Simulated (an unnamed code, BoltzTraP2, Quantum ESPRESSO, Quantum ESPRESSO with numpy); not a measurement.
# Quantum ESPRESSO and the unnamed code on the carriers of NiO2, part 2 of 4

How far can the band-edge numbers of NiO2 be trusted? Compute them twice, with different programs.

Quantum ESPRESSO 7.5 and the unnamed code; DFT PBEsol, scalar-relativistic, plane waves, PseudoDojo norm-conserving pseudopotentials.

So far. Step 2 (Ground state, Quantum ESPRESSO): At this level the gap is 0.93 eV on the k-mesh of the self-consistent run, which can miss the band edges.

## 4. Effective masses, Quantum ESPRESSO

The curvature is taken from levels at small steps around each extremum, in 13 directions and at two step lengths.

The input, bands.in:

```
 &control
  verbosity = 'high'
    calculation='bands',
    prefix='x',
    outdir='./tmp',
    pseudo_dir='./pseudo',
 /
 &system
  nbnd = 24
    ibrav=0,
    nat=3,
    ntyp=2,
    ecutwfc=98.0,
    occupations='fixed',
 /
 &electrons
  diago_full_acc = .true.
  diago_thr_init = 1.0d-9
    conv_thr=1.0d-12,
    mixing_beta=0.7,
    electron_maxstep=100,
 /
ATOMIC_SPECIES
 Ni     58.6934  Ni.upf
 O      15.9990  O.upf
CELL_PARAMETERS angstrom
     2.785240992    0.000000000    0.000000000
    -1.392620497    2.412089455    0.000000000
     0.000000000    0.000000000    4.777265325
ATOMIC_POSITIONS crystal
 Ni     0.000000000   0.000000000   0.500000000
 O      0.666666667   0.333333333   0.694833100
 O      0.333333333   0.666666667   0.305166900
K_POINTS crystal
 159
   0.000000000  0.275806712 -0.304875048 1
   0.017731395  0.266941014 -0.304875048 1
   0.000000000  0.291162550 -0.304875048 1
   0.000000000  0.275806712 -0.274462032 1
   0.012537990  0.280395934 -0.304875048 1
   0.012537990  0.258679499 -0.304875048 1
   0.012537990  0.269537717 -0.283369798 1
   0.012537990  0.269537717 -0.326380297 1
      [... 151 more points cut here ...]
```

Started as:

```sh
$ OMP_NUM_THREADS=1 mpirun -n 4 pw.x -nk 4 -in bands.in > bands.out
```

Output:

```text
[banner, memory and clock lines left out]
Program PWSCF v.7.5

     Atomic positions and unit cell read from directory:
     ./tmp/x.save/

     Message from routine setup:
     using ibrav=0 with symmetry is DISCOURAGED, use correct ibrav instead

     G-vector sticks info

     bravais-lattice index     =            0
     lattice parameter (alat)  =       5.2633  a.u.
     unit-cell volume          =     216.5869 (a.u.)^3
     number of atoms/cell      =            3
     number of atomic types    =            2
     number of electrons       =        30.00
     number of Kohn-Sham states=           24
     kinetic-energy cutoff     =      98.0000  Ry
     charge density cutoff     =     392.0000  Ry
     Exchange-correlation= PBESOL
                           (   1   4  10   8   0   0   0)

     celldm(1)=   5.263343  celldm(2)=   0.000000  celldm(3)=   0.000000
     celldm(4)=   0.000000  celldm(5)=   0.000000  celldm(6)=   0.000000

     crystal axes: (cart. coord. in units of alat)
               a(1) = (   1.000000   0.000000   0.000000 )
               a(2) = (  -0.500000   0.866025   0.000000 )
               a(3) = (   0.000000   0.000000   1.715207 )

     reciprocal axes: (cart. coord. in units 2 pi/alat)
               b(1) = (  1.000000  0.577350 -0.000000 )
               b(2) = (  0.000000  1.154701  0.000000 )
               b(3) = (  0.000000 -0.000000  0.583020 )

     PseudoPot. # 1 for Ni read from file:
     ./pseudo/Ni.upf
     Pseudo is Norm-conserving + core correction, Zval = 18.0
     Using radial grid of 1356 points,  6 beta functions with:
                l(1) =   0
                l(2) =   0
                l(3) =   1
                l(4) =   1
                l(5) =   2
                l(6) =   2

     PseudoPot. # 2 for O  read from file:
     ./pseudo/O.upf
     Pseudo is Norm-conserving + core correction, Zval =  6.0
     Using radial grid of  936 points,  5 beta functions with:
                l(1) =   0
                l(2) =   0
                l(3) =   1
                l(4) =   1
                l(5) =   2

     atomic species   valence    mass     pseudopotential
     Ni               18.00    58.69340     Ni( 1.00)
     O                 6.00    15.99900     O ( 1.00)

     12 Sym. Ops., with inversion, found

   Cartesian axes

     site n.     atom                  positions (alat units)
         1        Ni     tau(   1) = (   0.0000000   0.0000000   0.8576036  )
         2        O      tau(   2) = (   0.5000000   0.2886751   1.1917827  )
         3        O      tau(   3) = (  -0.0000000   0.5773503   0.5234245  )

   Crystallographic axes

     site n.     atom                  positions (cryst. coord.)
         1        Ni     tau(   1) = (  0.0000000  0.0000000  0.5000000  )
         2        O      tau(   2) = (  0.6666667  0.3333333  0.6948331  )
         3        O      tau(   3) = (  0.3333333  0.6666667  0.3051669  )

     number of k points=   159
                       cart. coord. in units 2pi/alat
        k(    1) = (   0.0000000   0.3184742  -0.1777482), wk =   0.0125786
        k(    2) = (   0.0177314   0.3184742  -0.1777482), wk =   0.0125786
        k(    3) = (   0.0000000   0.3362056  -0.1777482), wk =   0.0125786
        k(    4) = (   0.0000000   0.3184742  -0.1600168), wk =   0.0125786
        k(    5) = (   0.0125380   0.3310121  -0.1777482), wk =   0.0125786
        k(    6) = (   0.0125380   0.3059362  -0.1777482), wk =   0.0125786
        [...]

                       cryst. coord.
        k(    1) = (   0.0000000   0.2758067  -0.3048750), wk =   0.0125786
        k(    2) = (   0.0177314   0.2669410  -0.3048750), wk =   0.0125786
        k(    3) = (   0.0000000   0.2911625  -0.3048750), wk =   0.0125786
        k(    4) = (   0.0000000   0.2758067  -0.2744620), wk =   0.0125786
        k(    5) = (   0.0125380   0.2803959  -0.3048750), wk =   0.0125786
        k(    6) = (   0.0125380   0.2586795  -0.3048750), wk =   0.0125786
        [...]

     Dense  grid:    28413 G-vectors     FFT dimensions: (  36,  36,  60)

     The potential is recalculated from file :
     ./tmp/x.save/charge-density

     Starting wfcs are   18 randomized atomic wfcs +    6 random wfcs

     Band Structure Calculation
     Davidson diagonalization with overlap

     Computing kpt #:     1  of    40 on this pool

     Computing kpt #:     2  of    40 on this pool

     Computing kpt #:     3  of    40 on this pool

     Computing kpt #:     4  of    40 on this pool

     Computing kpt #:     5  of    40 on this pool

     Computing kpt #:     6  of    40 on this pool

     Computing kpt #:     7  of    40 on this pool

     Computing kpt #:     8  of    40 on this pool

     Computing kpt #:     9  of    40 on this pool

     Computing kpt #:    10  of    40 on this pool

     Computing kpt #:    11  of    40 on this pool

     Computing kpt #:    12  of    40 on this pool

     Computing kpt #:    13  of    40 on this pool

     Computing kpt #:    14  of    40 on this pool

     Computing kpt #:    15  of    40 on this pool

     Computing kpt #:    16  of    40 on this pool

[...]
Computing kpt #:    33  of    40 on this pool

     Computing kpt #:    34  of    40 on this pool

     Computing kpt #:    35  of    40 on this pool

     Computing kpt #:    36  of    40 on this pool

     Computing kpt #:    37  of    40 on this pool

     Computing kpt #:    38  of    40 on this pool

     Computing kpt #:    39  of    40 on this pool

     Computing kpt #:    40  of    40 on this pool

     ethr =  1.00E-09,  avg # of iterations = 17.0

     End of band structure calculation

          k = 0.0000 0.3185-0.1777 (  3541 PWs)   bands (ev):

   -96.9645 -57.5776 -57.5532 -57.2673 -11.8120 -10.3300   0.9076   1.7395
     2.0376   2.8302   3.9229   5.4993   6.0900   6.1230   6.7293   7.9480
     9.0130  17.7724  19.4915  21.9512  23.2096  24.9652  26.6274  28.1952

          k = 0.0177 0.3185-0.1777 (  3541 PWs)   bands (ev):

   -96.9645 -57.5776 -57.5533 -57.2673 -11.8096 -10.3302   0.9097   1.7343
     2.0432   2.8328   3.9103   5.5014   6.0545   6.1582   6.7282   7.9520
     9.0070  17.7758  19.5007  21.9576  23.2072  24.9622  26.6090  28.2170

          k = 0.0000 0.3362-0.1777 (  3543 PWs)   bands (ev):

   -96.9643 -57.5802 -57.5539 -57.2670 -11.7262 -10.3407   0.8820   1.7752
     1.9656   2.8505   3.8995   5.4775   6.0320   6.0740   6.6799   7.9582
     9.0183  17.9424  19.5816  21.9571  23.1395  24.7779  26.4596  28.2398

          k = 0.0000 0.3185-0.1600 (  3540 PWs)   bands (ev):

   -96.9645 -57.5776 -57.5532 -57.2673 -11.8171 -10.3230   0.9211   1.7394
     2.0394   2.7955   3.9232   5.4954   6.1068   6.1218   6.7322   7.9518
     9.0147  17.7007  19.6287  21.8447  23.1704  25.1173  26.5603  28.1997

     [... levels at further points cut ...]
          k = 0.0205 0.1185-0.3014 (  3550 PWs)   bands (ev):

   -96.9670 -57.5512 -57.5468 -57.2711 -12.5526 -10.3087   1.1367   1.3403
     1.8313   4.3682   4.5515   5.3176   5.7033   6.0495   7.0546   8.9159
     9.1961  16.8784  17.2828  20.7217  25.6944  27.0721  27.9537  28.3749

     XML data file, pseudopotentials, collected wavefunctions
```

Numbers from this step:

```yaml
gap: 0.8886 eV
least_direct_gap_at_the_extrema: 1.219 eV
```

Principal masses from central differences at 0.008 and 0.03 1/Å; none where several bands meet, where no mass tensor could be fitted or where the gap at the point is too small for a parabola; 0.04 and 0.08 1/Å away from Γ, where the plane-wave count jumps with k. Band extrema:

| band | point | k1 | k2 | k3 | valleys in the zone | degeneracy | E - E_VBM (eV) | direct gap there (eV) | m1 (m_e) | m2 (m_e) | m3 (m_e) | DOS mass of one valley (m_e) | conductivity mass (m_e) | non-parabolicity (1/eV) |
| --- | --- | --- | --- | --- | --- | --- | --- | --- | --- | --- | --- | --- | --- | --- |
| conduction | (0,0.28,-0.3) | 0 | 0.2758 | -0.3049 | 6 | 1 | 0.8886 | 1.219 | 0.576 | 1.5 | 1.59 | 1.11 | 0.989 | - |
| conduction | Γ-K 0.87 | 0.2906 | 0.2906 | 0 | 6 | 1 | 1.295 | 1.84 | 1.03 | 6.92 | 7.75 | 3.81 | 2.41 | - |
| valence | (0,0.12,-0.48) | 0 | 0.1204 | -0.4818 | 6 | 1 | 0 | 1.745 | - | - | - | - | - | - |

Cartesian directions of the cell. Directional masses, by row:

| band | point | branch from the edge | offset from the edge (eV) | m along 100 (m_e) | m along 010 (m_e) | m along 001 (m_e) | m along 110 (m_e) | m along 101 (m_e) | m along 011 (m_e) | m along 111 (m_e) |
| --- | --- | --- | --- | --- | --- | --- | --- | --- | --- | --- |
| conduction | (0,0.28,-0.3) | 1 | 0 | 1.5 | 0.576 | 1.59 | 0.832 | 1.54 | 0.828 | 0.975 |
| conduction | Γ-K 0.87 | 1 | 0 | 1.44 | 3.04 | 4.65 | 5.14 | 4.24 | 2.5 | 7.22 |
| conduction | Γ-K 0.87 | 2 | 0.1085 | 3.99 | 27.1 | 3.21 | - | 2.28 | 12.8 | 8.73 |
| valence | (0,0.12,-0.48) | 1 | 0 | - | 1.75 | 4.66 | 3.48 | 9.17 | 2.93 | 4.37 |

The refined gap is 0.889 eV, 43 meV under the value on the ground-state mesh, which misses an extremum.

## 5. Transport from the interpolated bands, Quantum ESPRESSO

The bands are interpolated by star functions and summed on a fine mesh. With rigid bands and one relaxation time τ, the Seebeck coefficient is free of τ and the conductivities scale with it.

This step: DFT PBEsol, scalar-relativistic, plane waves, PseudoDojo norm-conserving pseudopotentials (Quantum ESPRESSO with numpy post-processing).

This step gave:

```
hole density-of-states mass at 300 K     : 11.5 m_e, all valleys
electron density-of-states mass at 300 K : 3.9 m_e, all valleys; rough where light
gap used                                 : 0.8886 eV
```

Mean of the diagonal. Table of Seebeck coefficient by n-type doping:

| n-type doping (cm^-3) | 300 K (μV/K) | 600 K (μV/K) | 900 K (μV/K) |
| --- | --- | --- | --- |
| 1.0e17 | -867 | -549 | -265 |
| 1.0e18 | -668 | -737 | -296 |
| 3.0e18 | -574 | -667 | -357 |
| 1.0e19 | -470 | -567 | -474 |
| 3.0e19 | -376 | -473 | -502 |
| 1.0e20 | -276 | -370 | -424 |
| 3.0e20 | -190 | -279 | -333 |
| 1.0e21 | -110 | -185 | -235 |

Mean of the diagonal. The Seebeck coefficient by p-type doping:

| p-type doping (cm^-3) | 300 K (μV/K) | 600 K (μV/K) | 900 K (μV/K) |
| --- | --- | --- | --- |
| 1.0e17 | 960 | -252 | -258 |
| 1.0e18 | 761 | 627 | -224 |
| 3.0e18 | 666 | 702 | -143 |
| 1.0e19 | 563 | 622 | 131 |
| 3.0e19 | 468 | 529 | 432 |
| 1.0e20 | 364 | 426 | 449 |
| 3.0e20 | 270 | 331 | 367 |
| 1.0e21 | 168 | 228 | 265 |

The hot, lightly doped rows show conduction by both carriers. Its onset is set by the gap, which a semilocal level does not get right.

Settings: bands on 18×18×8 points, 1513 star functions (5 a point), sums on 90×90×48; no shift of the gap.

The thermal density-of-states mass of electrons, 3.9 mₑ, agrees with 3.7 mₑ from the curvature and the valley count.

## 6. Deformation potentials, Quantum ESPRESSO

Levels of different cells share no zero. Differences between bands need none; single edges are taken against the potential at the nuclei and a deep semicore band.

Numbers from this step:

- modulus for uniform scaling (Voigt): 90.9 GPa
- conduction volume potential: -1.841 eV, from the deepest semicore band
- valence volume potential: -0.987 eV, from the deepest semicore band
- longitudinal constants: 319.6, 319.6, 6.2 GPa, along x, y and z of the run's Cartesian frame, ions relaxed
- effective acoustic potentials: 2.45, 0.97 eV, electrons and holes, as the scattering model takes them: the volume part, with a shear part where a uniaxial potential or b and d were obtained; below cubic symmetry the r.m.s. over the strain directions that were run, each counted once
- bulk modulus: 6.2 GPa
- volume deformation potential of the gap: -0.853 eV, dE_gap/dlnV

Central differences at +-0.01; hydro per unit volume strain; mean over a degenerate set; potential at the nuclei: smooth potential under a Gaussian of 0.2 Å, mean over atoms; neither reference gives absolute potentials. Deformation, by row:

| strain | band | point | kx (Å⁻¹) | ky (Å⁻¹) | kz (Å⁻¹) | dE/d(strain), from the electrostatic potential at the nuclei (eV) | the same from the deepest semicore band (eV) | lowest branch less the mean (eV) | highest branch less the mean (eV) |
| --- | --- | --- | --- | --- | --- | --- | --- | --- | --- |
| hydro | conduction | (0,0.28,-0.3) | -0.622 | 0.359 | 0.401 | -1.308 | -1.841 | - | - |
| hydro | conduction | Γ-K 0.87 | -1.311 | 0 | 0 | -0.814 | -1.346 | - | - |
| hydro | valence | (0,0.12,-0.48) | -0.272 | 0.157 | 0.634 | -0.454 | -0.987 | - | - |
| xx | conduction | (0,0.28,-0.3) | -0.622 | 0.359 | 0.401 | -3.061 | -3.884 | - | - |
| xx | conduction | (0,0.28,-0.3) | 0 | -0.718 | 0.401 | -1.023 | -1.846 | - | - |
| xx | conduction | Γ-K 0.87 | -1.311 | 0 | 0 | 0.228 | -0.596 | - | - |
| xx | conduction | Γ-K 0.87 | -0.656 | -1.135 | 0 | -2.503 | -3.326 | - | - |
| xx | valence | (0,0.12,-0.48) | -0.272 | 0.157 | 0.634 | -0.352 | -1.175 | - | - |
| xx | valence | (0,0.12,-0.48) | 0 | -0.314 | 0.634 | 0.028 | -0.795 | - | - |
| zz | conduction | (0,0.28,-0.3) | -0.622 | 0.359 | 0.401 | 0.839 | 0.886 | - | - |
| zz | conduction | Γ-K 0.87 | -1.311 | 0 | 0 | 0.746 | 0.794 | - | - |
| zz | valence | (0,0.12,-0.48) | -0.272 | 0.157 | 0.634 | -0.903 | -0.856 | - | - |

One per cent more volume, by uniform scaling, moves the gap of 0.89 eV by -9 meV.

[end of part 2 of 4]

[Launcher and loader lines and one remark on files are left out of these logs.]

[Logs are printed without paths, hosts, clocks, repeated set-up lines and the standing remarks that a program may print on its own settings, such as how far it seeks lower states.]

[Hosts, paths, dates, database ids (printed as entryN), source tags and the programs' standing remarks are cut or masked in the printed files.]
